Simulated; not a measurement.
# Bands by layer and vacuum level of trilayer ScCl

How far below the vacuum do the levels of trilayer ScCl lie, and where along the normal do they sit?

Calculated with an electronic-structure code; DFT, PBEsol, plane-wave PAW, default files, scalar-relativistic.

## 1. Set-up

The structure is trigonal, space group R-3m (No. 166). Conventional cell: a = 3.473 Å, b = 3.473 Å, c = 26.710 Å, α = 90.00°, β = 90.00°, γ = 120.00°. Sc has 3 Cl at 2.59 Å nearest. Nearest to Cl lie 3 Sc at 2.59 Å. Farther neighbours and most contacts between anions are not listed.

## 2. The crystal that the slab is cut from

The crystal itself, as given and without relaxation, is the reference for what the surface changes.

input.yaml reads:

```yaml
crystal:
  lattice:
    - [1.7365, 1.0025687424, 8.9033333333]
    - [-1.7365, 1.0025687424, 8.9033333333]
    - [0.0, -2.0051374849, 8.9033333333]
  atoms:
    - { symbol: Sc, position: [0.7863, 0.7863, 0.7863] }
    - { symbol: Sc, position: [0.2137, 0.2137, 0.2137] }
    - { symbol: Cl, position: [0.6086, 0.6086, 0.6086] }
    - { symbol: Cl, position: [0.3914, 0.3914, 0.3914] }
kpoints:
  mp_grid: { grid: [8, 8, 8] }
scf:
  occupations: { method: fermi_dirac, width: 0.02 }
  n_extra_bands: 4
hamiltonian:
  xc: pbesol
  pseudopotentials: { kind: paw }
output:
  forces: true
  stress: true
```

On the command line:

```bash
> dft run input.yaml --threads 4 --pin off --max-ram 12288MiB --backend cpu --events-out ev --progress --plain --runs-dir out
```

Numbers of over 12 decimals in the logs are rounded to 6 here.

Log:

```text
basis.fft_grid_basis auto: the FFT boxes are laid along the combinations [[1, 0, -1], [0, 1, -1], [0, 0, 1]] of the cell's own vectors, 3.473, 3.473 and 9.126 Å long. The dense box has 24×24×64 points. Along the cell's own vectors, as sized, it would have 64×64×64, 7.11 times as many. Of the 12 symmetry operations that the crystal satisfies within crystal.symmetry.tolerance (time reversal apart; of a slab, those that [...]
scf.n_extra_bands = 4 over 18 filled bands (N_el = 36.0): the run solves 22 bands
Engine: dft, x86_64-unknown-linux-gnu
Pseudopotentials: kind: paw
Pseudopotential: Sc, paw, valence charge 11, recommended cutoff 420 eV (normal), Sc.paw
Pseudopotential: Cl, paw, valence charge 7, recommended cutoff 420 eV (normal), Cl.paw
Functional definition: PBEsol
  exchange = pbesol_x
  correlation = pbesol_c
Crystal: 4 atoms, lattice volume = 93.002 Å³
Basis set: ecut = 420 eV, 1805 PW (Γ), FFT grids on a1−a3, a2−a3, a3, exchange–correlation on 48×48×128 points (8 copies of the dense FFT grid, shifted against one another)
Bands: 22, of which v1, the nominal top of the filled ones, is band 18 counted from 1 (17 counted from 0)
Symmetry: 12 space group operations
Space group: R-3m (ITA 166), of the structure as read, at distance tolerance 4.5e-5 Å
k-points: 65 of 512
Non-local potential: Sc, projectors of the file, l = 0: 3, l = 1: 2, l = 2: 3, l = 3: 1
Non-local potential: Cl, projectors of the file, l = 0: 2, l = 1: 2, l = 2: 2
PAW form: soft (Blöchl's): semilocal exchange-correlation on the pseudo side does not see the compensation charge
PAW frozen core: Sc, regenerated for the run's functional, and the local potential with it (the file was generated under x = pbe(κ = 0.804, μ = 0.219515), c = pbe(β = 0.066725))
PAW frozen core: Cl, regenerated for the run's functional, and the local potential with it (the file was generated under x = pbe(κ = 0.804, μ = 0.219515), c = pbe(β = 0.066725))
PAW one-centre angular grid: Sc, 590 points (default); XC on 64 Gauss nodes
PAW one-centre angular grid: Cl, 110 points (default); XC on 64 Gauss nodes
Initial density: superposition of atomic densities (neutral atoms: chi_scale 0, normalization atom), corrected by the library's trained network
Initial wavefunctions: pseudopotential atomic-orbital guess
Functional: x = pbesol(κ = 0.804, μ = 0.123457), c = pbesol(β = 0.046)
SCF iter   1: F=—  HF=-6350.065609 eV  |F-HF|=—  |Δ(HF+E_count)|=         —  Δρ=4.61e-3  dr2=3.39e-2  ethr=1.77e-3  ⟨swp⟩=4.7  Hψ=6324  notcnv=0
preconditioner: auto → LDOS  [metal: Δε(μ)=0.007 eV  Ē_g=7.772 eV  σ=0.020 eV  W_gap=0.09  n_scr=24 (ndim 8)  ℏωp=17.2 eV  f_vac=0.036  D(μ)=13.94/eV (n_scr^D=218)  β→1.0]
SCF iter   2: F=—  HF=-6350.059884 eV  |F-HF|=—  |Δ(HF+E_count)|=   5.73e-3  Δρ=2.49e-3  dr2=4.89e-3  ethr=9.43e-5  ⟨swp⟩=2.4  Hψ=3060  notcnv=0
SCF iter   3: F=—  HF=-6350.058719 eV  |F-HF|=—  |Δ(HF+E_count)|=   1.16e-3  Δρ=7.67e-4  dr2=1.70e-3  ethr=1.36e-5  ⟨swp⟩=2.0  Hψ=2730  notcnv=0
SCF iter   4: F=—  HF=-6350.058575 eV  |F-HF|=—  |Δ(HF+E_count)|=   1.44e-4  Δρ=4.30e-4  dr2=6.01e-4  ethr=4.73e-6  ⟨swp⟩=2.3  Hψ=1923  notcnv=0
SCF iter   5: F=—  HF=-6350.058482 eV  |F-HF|=—  |Δ(HF+E_count)|=   9.33e-5  Δρ=2.14e-4  dr2=1.54e-4  ethr=1.67e-6  ⟨swp⟩=3.0  Hψ=2482  notcnv=0
SCF iter   6: F=—  HF=-6350.058457 eV  |F-HF|=—  |Δ(HF+E_count)|=   2.48e-5  Δρ=5.11e-5  dr2=9.65e-6  ethr=4.28e-7  ⟨swp⟩=2.0  Hψ=1779  notcnv=0
SCF iter   7: F=—  HF=-6350.058440 eV  |F-HF|=—  |Δ(HF+E_count)|=   1.71e-5  Δρ=2.31e-5  dr2=4.10e-7  ethr=2.68e-8  ⟨swp⟩=2.0  Hψ=1957  notcnv=0
SCF iter   8: F=-6350.058440 eV  HF=-6350.058440 eV  |F-HF|=6.28e-9  |Δ(HF+E_count)|=   6.03e-8  Δρ=7.79e-6  dr2=4.24e-8  ethr=2.78e-10  ⟨swp⟩=4.0  Hψ=5070  notcnv=0
SCF 1 converged in 8 iterations: F = -6350.058440 eV  dr2 = 4.24e-8
  greatest PAW one-centre occupation: 0.998 electrons in one spin orbital (limit 2), on the Sc atom at site 1 (counted from 0), in its partial waves of l = 0
SCF converged after 8 iterations
Free energy (F): -6350.058440 eV
Harris-Foulkes:  -6350.058440 eV  (|F-HF|=6.28e-9)
Internal energy: -6350.039647 eV  (E = F + TS)
E sigma→0 (E₀):  -6350.049043 eV
Entropy (-TS):   -0.018793 eV (-4.698 meV/atom)
Fermi energy:    7.351054 eV
--- Per-component energies (eV) ---
  E_band       = -397.716508
  E_kinetic    = 843.118681
  E_local      = -2565.809834  (includes V_loc(G=0)·N_el)
  E_nonlocal   = 224.337537
  E_hartree    = 913.018937
  E_xc         = -418.771326
  E_vxc        = -500.057622  (∫ρ·V_xc dr)
  E_paw        = -3146.956374  (= ΣΔE_a)
  E_vpaw       = -225.344678  (= ΣTr[D̂ρ^β])
  E_aug_tail   = 0.000208  (compensation charges beyond the density's cutoff)
  E_ewald      = -2199.392391
  E_core_change = 0.414914  (= ΣΔE_core)
  E_smearing   = -0.018793  (= −TS)
  E_closure    = 0.000000  (closes the sum)
  Σ components = -6350.058440   (vs F -6350.058440, Δ=0.00e0)
--- Forces (eV/Å), atoms counted from 1 ---
  atom   1  Sc    -0.00000000     0.00000000    -0.41763514
  atom   2  Sc    -0.00000000    -0.00000000     0.41763514
  atom   3  Cl     0.00000000     0.00000000    -0.41297382
  atom   4  Cl     0.00000000    -0.00000000     0.41297382
  max |Σ_I F_I| component: 5.55e-17 eV/Å
--- Stress (GPa, compression-positive) ---
       -1.587906       0.000000       0.000000
        0.000000      -1.587906       0.000000
        0.000000       0.000000      -1.714549
  P = ⅓ Tr σ = -1.6301 GPa (-16.301 kbar)
```

The job ended after 1.5 s (4 threads of Intel Xeon Platinum 8375C at 2.90GHz (Ice Lake), shared host; peak memory 0.67 GiB; 5.2 s of CPU time).

In the SCF lines HF is the Harris–Foulkes energy and dr2 the Hartree energy of the density residual, in eV; the loop may stop once dr2 is under the threshold and the program's other checks hold. Hψ counts applications of the Hamiltonian.

Numbers from this step:

```
free energy             : -6350.0584 eV
energy at zero smearing : -6350.0490 eV
smearing term TS        : 0.01879 eV
Fermi energy            : 7.351 eV
symmetry operations     : 12
pressure                : -1.630 GPa
```

The largest force, 0.42 eV/Å, shows that the atoms would still move at this level, mesh and basis. At -1.6 GPa the cell is away from the equilibrium volume of this level: left free, it would shrink.

## 3. Relaxation

System of this step: ScCl. The cell holds 12 atoms: 6 Cl and 6 Sc. Its edges and angles: a = 3.473 Å, b = 3.473 Å, c = 38.608 Å, α = 90.0°, β = 90.0°, γ = 120.0°. It derives from ScCl. How the cell was made: sheets cut from a layered crystal; 3 sheets. Regions: L1, 1 atom (1 Cl); L2, 1 atom (1 Sc); L3, 1 atom (1 Sc); mid, 2 atoms (2 Sc); rest, 7 atoms (5 Cl and 2 Sc). Vacuum lies along c.

Levels and vacuum steps follow bond lengths, so the atoms are relaxed first. A dispersion term is on, which sets the spacing of the sheets.

input.yaml reads:

```yaml
crystal:
  lattice:
    - [3.473, 0.0, 0.0]
    - [-1.7365, 3.007706227, 0.0]
    - [0.0, 0.0, 38.6080786666]
  atoms:
    - { symbol: Cl, position: [0.666666667, 0.333333333, 0.805740139] }
    - { symbol: Sc, position: [0.333333333, 0.666666667, 0.763146834] }
    - { symbol: Sc, position: [0.0, 0.0, 0.698069245] }
    - { symbol: Cl, position: [0.666666667, 0.333333333, 0.65547594] }
    - { symbol: Cl, position: [0.0, 0.0, 0.575132099] }
    - { symbol: Sc, position: [0.666666667, 0.333333333, 0.532538794] }
    - { symbol: Sc, position: [0.333333333, 0.666666667, 0.467461206] }
    - { symbol: Cl, position: [0.0, 0.0, 0.424867901] }
    - { symbol: Cl, position: [0.333333333, 0.666666667, 0.34452406] }
    - { symbol: Sc, position: [0.0, 0.0, 0.301930755] }
    - { symbol: Sc, position: [0.666666667, 0.333333333, 0.236853166] }
    - { symbol: Cl, position: [0.333333333, 0.666666667, 0.194259861] }
kpoints:
  mp_grid: { grid: [6, 6, 1] }
scf:
  occupations: { method: fermi_dirac, width: 0.02 }
  n_extra_bands: 11
hamiltonian:
  xc: pbesol
  pseudopotentials: { kind: paw }
  dispersion: d3bj
output:
  forces: true
  write_potential: true
  volumetric_format: []
relax:
  f_tol: 0.03
  max_steps: 45
  cell: { fix: [c, alpha, beta] }
```

Log:

```text
[...]
Crystal: 12 atoms, lattice volume = 403.291 Å³
Basis set: ecut = 420 eV, 7851 PW (Γ), exchange–correlation on 48×48×540 points (8 copies of the dense FFT grid, shifted against one another)
Bands: 65, of which v1, the nominal top of the filled ones, is band 54 counted from 1 (53 counted from 0)
Symmetry: 12 space group operations
[...]
k-points: 7 of 36
[...]
SCF iter   1: F=—  HF=-19053.101000 eV  |F-HF|=—  |Δ(HF+E_count)|=         —  Δρ=5.43e-3  dr2=3.06e0  ethr=1.77e-3  ⟨swp⟩=7.0  Hψ=1769  notcnv=0
[...]
SCF iter  14: F=-19053.078789 eV  HF=-19053.078789 eV  |F-HF|=8.52e-8  |Δ(HF+E_count)|=   1.30e-7  Δρ=1.48e-6  dr2=1.15e-8  ethr=9.26e-11  ⟨swp⟩=8.1  Hψ=2862  notcnv=0
SCF 1 converged in 14 iterations: F = -19053.078789 eV  dr2 = 1.15e-8
[...]
relax step   1: F+E_penalty+E_count = -19053.07878883 eV  Δ(F+E_penalty+E_count) = +0.000e0 eV  max|allowed force component| = 4.516e-1 eV/Å  Δτ_max = 0.0000 Å  P = -2.357 GPa  Ω = 403.291 Å³  fix = [c, alpha, beta]  reactions: c -2.446 GPa  (14 SCF iters, dr2 threshold 1.00e-7 eV, accepted)
Crystal: 12 atoms, lattice volume = 373.599 Å³
Basis set: ecut = 420 eV, 7413 PW (Γ), exchange–correlation on 48×48×540 points (8 copies of the dense FFT grid, shifted against one another)
[...]
SCF iter   1: F=—  HF=-19053.426801 eV  |F-HF|=—  |Δ(HF+E_count)|=         —  Δρ=1.74e-2  dr2=3.86e1  ethr=3.10e-3  ⟨swp⟩=7.6  Hψ=1629  notcnv=0
[...]
SCF iter  16: F=-19053.197401 eV  HF=-19053.197401 eV  |F-HF|=2.60e-7  |Δ(HF+E_count)|=   9.06e-7  Δρ=7.06e-6  dr2=2.70e-7  ethr=1.11e-9  ⟨swp⟩=10.9  Hψ=3420  notcnv=0
SCF 2 converged in 16 iterations: F = -19053.197401 eV  dr2 = 2.70e-7
[...]
relax step   2: F+E_penalty+E_count = -19053.19740109 eV  Δ(F+E_penalty+E_count) = -1.186e-1 eV  max|allowed force component| = 4.106e-1 eV/Å  Δτ_max = 0.1941 Å  P = +1.082 GPa  Ω = 373.599 Å³  energy of the carried Pulay correction = +9.015e-4 eV  fix = [c, alpha, beta]  reactions: c +0.905 GPa  (16 SCF iters, dr2 threshold 1.20e-6 eV, accepted)
Crystal: 12 atoms, lattice volume = 379.469 Å³
Basis set: ecut = 420 eV, 7485 PW (Γ), exchange–correlation on 48×48×540 points (8 copies of the dense FFT grid, shifted against one another)
SCF iter   1: F=—  HF=-19053.459441 eV  |F-HF|=—  |Δ(HF+E_count)|=         —  Δρ=1.42e-2  dr2=3.26e1  ethr=3.10e-3  ⟨swp⟩=7.6  Hψ=1481  notcnv=0
[...]
SCF iter  17: F=-19053.255930 eV  HF=-19053.255931 eV  |F-HF|=8.22e-7  |Δ(HF+E_count)|=   4.02e-7  Δρ=9.09e-6  dr2=1.20e-6  ethr=1.11e-9  ⟨swp⟩=9.1  Hψ=3422  notcnv=0
SCF 3 converged in 17 iterations: F = -19053.255930 eV  dr2 = 1.20e-6
relax step   3: F+E_penalty+E_count = -19053.25593048 eV  Δ(F+E_penalty+E_count) = -5.853e-2 eV  max|allowed force component| = 3.002e-1 eV/Å  Δτ_max = 0.1930 Å  P = -0.082 GPa  Ω = 379.469 Å³  energy of the carried Pulay correction = +7.179e-4 eV  fix = [c, alpha, beta]  reactions: c -0.948 GPa  (17 SCF iters, dr2 threshold 1.20e-6 eV, accepted)
[...]
relax step   4: F+E_penalty+E_count = -19053.29697752 eV  Δ(F+E_penalty+E_count) = -4.105e-2 eV  max|allowed force component| = 3.402e-2 eV/Å  Δτ_max = 0.1120 Å  P = +0.025 GPa  Ω = 385.069 Å³  energy of the carried Pulay correction = +5.452e-4 eV  fix = [c, alpha, beta]  reactions: c -0.155 GPa  (11 SCF iters, dr2 threshold 1.20e-6 eV, accepted)
[...]
relax step   5: F+E_penalty+E_count = -19053.29813907 eV  Δ(F+E_penalty+E_count) = -1.162e-3 eV  max|allowed force component| = 4.044e-2 eV/Å  Δτ_max = 0.0452 Å  P = +0.009 GPa  Ω = 388.070 Å³  energy of the carried Pulay correction = +4.537e-4 eV  fix = [c, alpha, beta]  reactions: c +0.024 GPa  (12 SCF iters, dr2 threshold 7.23e-8 eV, accepted)
[...]
relax step   6: F+E_penalty+E_count = -19053.29910072 eV  Δ(F+E_penalty+E_count) = -9.616e-4 eV  max|allowed force component| = 4.637e-3 eV/Å  Δτ_max = 0.0219 Å  P = -0.013 GPa  Ω = 387.217 Å³  energy of the carried Pulay correction = +4.796e-4 eV  fix = [c, alpha, beta]  reactions: c -0.047 GPa  (10 SCF iters, dr2 threshold 1.02e-7 eV, accepted)
[...]
SCF iter   1: F=—  HF=-19053.298813 eV  |F-HF|=—  |Δ(HF+E_count)|=         —  Δρ=2.70e-5  dr2=5.04e-7  ethr=1.04e-6  ⟨swp⟩=4.6  Hψ=3082  notcnv=0
eigensolver tolerance schedule: the retry pair's looser diagonalisation over-reported the residual by 2228.26 of it (diagonalisation noise at 2.96 of the residual, at the tolerance the schedule requests for it); recorded, not acted on — ethr = c·dr2/N_el stays at c = 1.0e-1
[...]
SCF iter   2: F=—  HF=-19053.298593 eV  |F-HF|=—  |Δ(HF+E_count)|=   2.20e-4  Δρ=4.78e-6  dr2=7.98e-8  ethr=4.66e-10  ⟨swp⟩=3.7  Hψ=1110  notcnv=0
[...]
SCF iter   8: F=-19053.298593 eV  HF=-19053.298593 eV  |F-HF|=2.26e-10  |Δ(HF+E_count)|=    0.00e0  Δρ=6.14e-8  dr2=7.89e-11  ethr=1.00e-12  ⟨swp⟩=4.7  Hψ=1838  notcnv=0
SCF 7 converged in 8 iterations: F = -19053.298593 eV  dr2 = 7.89e-11
relax step   7: F+E_penalty+E_count = -19053.29859319 eV  Δ(F+E_penalty+E_count) = +5.075e-4 eV  max|allowed force component| = 4.512e-3 eV/Å  Δτ_max = 0.0000 Å  P = -0.012 GPa  Ω = 387.217 Å³  fix = [c, alpha, beta]  reactions: c -0.046 GPa  stress off target by 4.81e-3 GPa on what of the cell is left free  SCF on the basis re-selected at this cell (its energy is not comparable with the rows above)  (8 SCF iters)
basis re-selected at this cell: Δ(F+E_penalty+E_count) = +5.075e-4 eV, ΔP = +0.001 GPa vs the last step (what re-selecting the basis moved, of the pressure what is left beyond the Pulay correction that the steps carried, after the strain that the cell walked since its last selection, with what the two solves' SCF thresholds leave and, on support functions, any second-order correction that the steps lacked; it is no m [...]
SCF converged after 8 iterations
Free energy (F): -19053.298593 eV
[...]
Internal energy: -19053.245665 eV  (E = F + TS)
E sigma→0 (E₀):  -19053.272129 eV
Entropy (-TS):   -0.052929 eV (-4.411 meV/atom)
Fermi energy:    4.029199 eV
[...]
--- Forces (eV/Å), atoms counted from 1 ---
  atom   1  Cl     0.00000000    -0.00000000    -0.00334405
  atom   2  Sc    -0.00000000     0.00000000    -0.00021412
  atom   3  Sc     0.00000000    -0.00000000    -0.00160772
  atom   4  Cl     0.00000000     0.00000000     0.00331867
  atom   5  Cl     0.00000000    -0.00000000    -0.00451152
  atom   6  Sc     0.00000000     0.00000000     0.00092028
  atom   7  Sc     0.00000000    -0.00000000    -0.00092028
  atom   8  Cl    -0.00000000     0.00000000     0.00451152
  atom   9  Cl     0.00000000    -0.00000000    -0.00331867
  atom  10  Sc     0.00000000     0.00000000     0.00160772
  atom  11  Sc     0.00000000    -0.00000000     0.00021412
  atom  12  Cl    -0.00000000     0.00000000     0.00334405
  max |Σ_I F_I| component: 9.25e-18 eV/Å
--- Stress (GPa, compression-positive) ---
        0.004811       0.000000       0.000000
        0.000000       0.004811      -0.000000
        0.000000      -0.000000      -0.045842
  P = ⅓ Tr σ = -0.0121 GPa (-0.121 kbar)
--- Band table (eV; the first three rows and the last of 7) ---
  k-point 0: bands = [... 50 lower, 2.3323, 4.0005, 4.1340, 4.2849, 5.5403, 5.5403, 5.5552, 5.5552, ... 7 higher]
  k-point 1: bands = [... 50 lower, 2.4629, 4.0758, 4.0904, 4.1074, 4.9930, 5.0112, 5.0258, 5.6470, ... 7 higher]
  k-point 2: bands = [... 50 lower, 2.8812, 3.8808, 3.9348, 3.9844, 4.2694, 4.2982, 4.3248, 5.2052, ... 7 higher]
  k-point 6: bands = [... 50 lower, 3.6520, 3.9860, 3.9860, 3.9885, 3.9885, 3.9945, 3.9948, 6.1841, ... 7 higher]
--- Relaxed structure (6 steps of the walk, 6 accepted, 1 SCFs on fresh bases) ---
  F+E_penalty+E_count = -19053.29859319 eV   max|allowed force component| = 4.512e-3 eV/Å   (the final SCF, on the basis selected at the relaxed cell)
  cell:  # Å, volume = 387.2168 Å³
    - [3.403084, 0.0, 0]
    - [-1.701542, 2.947157, 0]
    - [0, 0, 38.6080786666]
  atoms:
    - { symbol: Cl, position: [0.666667, 0.333333, 0.795719] }
    - { symbol: Sc, position: [0.333333, 0.666667, 0.754078] }
    - { symbol: Sc, position: [0, 0, 0.689110] }
    - { symbol: Cl, position: [0.666667, 0.333333, 0.647811] }
    - { symbol: Cl, position: [0, 0, 0.573799] }
    - { symbol: Sc, position: [0.666667, 0.333333, 0.532456] }
    - { symbol: Sc, position: [0.333333, 0.666667, 0.467544] }
    - { symbol: Cl, position: [0, 0, 0.426201] }
    - { symbol: Cl, position: [0.333333, 0.666667, 0.352189] }
    - { symbol: Sc, position: [0, 0, 0.310890] }
    - { symbol: Sc, position: [0.666667, 0.333333, 0.245922] }
    - { symbol: Cl, position: [0.333333, 0.666667, 0.204281] }
```

Elapsed: 20 s, on 4 threads; peak memory 1.3 GiB; 75 s of CPU time.

Relaxation path:

```
step  energy less that of the first step (eV)  largest force component (eV/Å)  pressure (GPa)  volume (Å³)
   1                                   0.0000                          0.4516           -2.36       403.29
   2                                  -0.1186                          0.4106            1.08       373.60
   3                                  -0.1771                          0.3002           -0.08       379.47
   4                                  -0.2182                          0.0340            0.03       385.07
   5                                  -0.2193                          0.0404            0.01       388.07
   6                                  -0.2203                          0.0046           -0.01       387.22
  7*                                  -0.2198                          0.0045           -0.01       387.22
```

Relaxation steps marked * repeat the geometry before them on a plane-wave basis chosen anew for their cell, so energy and pressure can jump there.

The run keeps the 12 symmetry operations that it works with, so distortions that break them were not tested.

```
cell as run  before  after  change
      a (Å)   3.473  3.403  -2.0 %
      b (Å)   3.473  3.403  -2.0 %
```

The atoms that moved most (Å, along periodic axes as changes of fractional coordinates times the final cell, across vacuum about the mean position):

```
atom     dx     dy      dz  length
 Cl1  0.000  0.000  -0.387   0.387
Cl12  0.000  0.000   0.387   0.387
Sc11  0.000  0.000   0.350   0.350
 Sc2  0.000  0.000  -0.350   0.350
Sc10  0.000  0.000   0.346   0.346
 Sc3  0.000  0.000  -0.346   0.346
 Cl4  0.000  0.000  -0.296   0.296
 Cl9  0.000  0.000   0.296   0.296
```

Numbers from this step:

```yaml
free_energy: -19053.2986 eV
energy_at_zero_smearing: -19053.2721 eV
smearing_term_ts: 0.05293 eV
fermi_energy: 4.029 eV
pressure: -0.01207 GPa
work_function_upper_face: 4.537 eV
work_function_lower_face: 4.537 eV
```

The relaxation ends with a largest force component of 0.0045 eV/Å.

[end of part 1 of 3]

[Logs are printed without paths, hosts, clocks, repeated set-up lines and the standing remarks that a program may print on its own settings, such as how far it seeks lower states.]

[Hosts, paths, dates, database ids (printed as entryN), source tags and the programs' standing remarks are cut or masked in the printed files.]

[Maps of the electrostatic potential energy from the program leave out the sawtooth potential of an applied field or a dipole correction, so their vacuum need not be flat; work functions include it.]
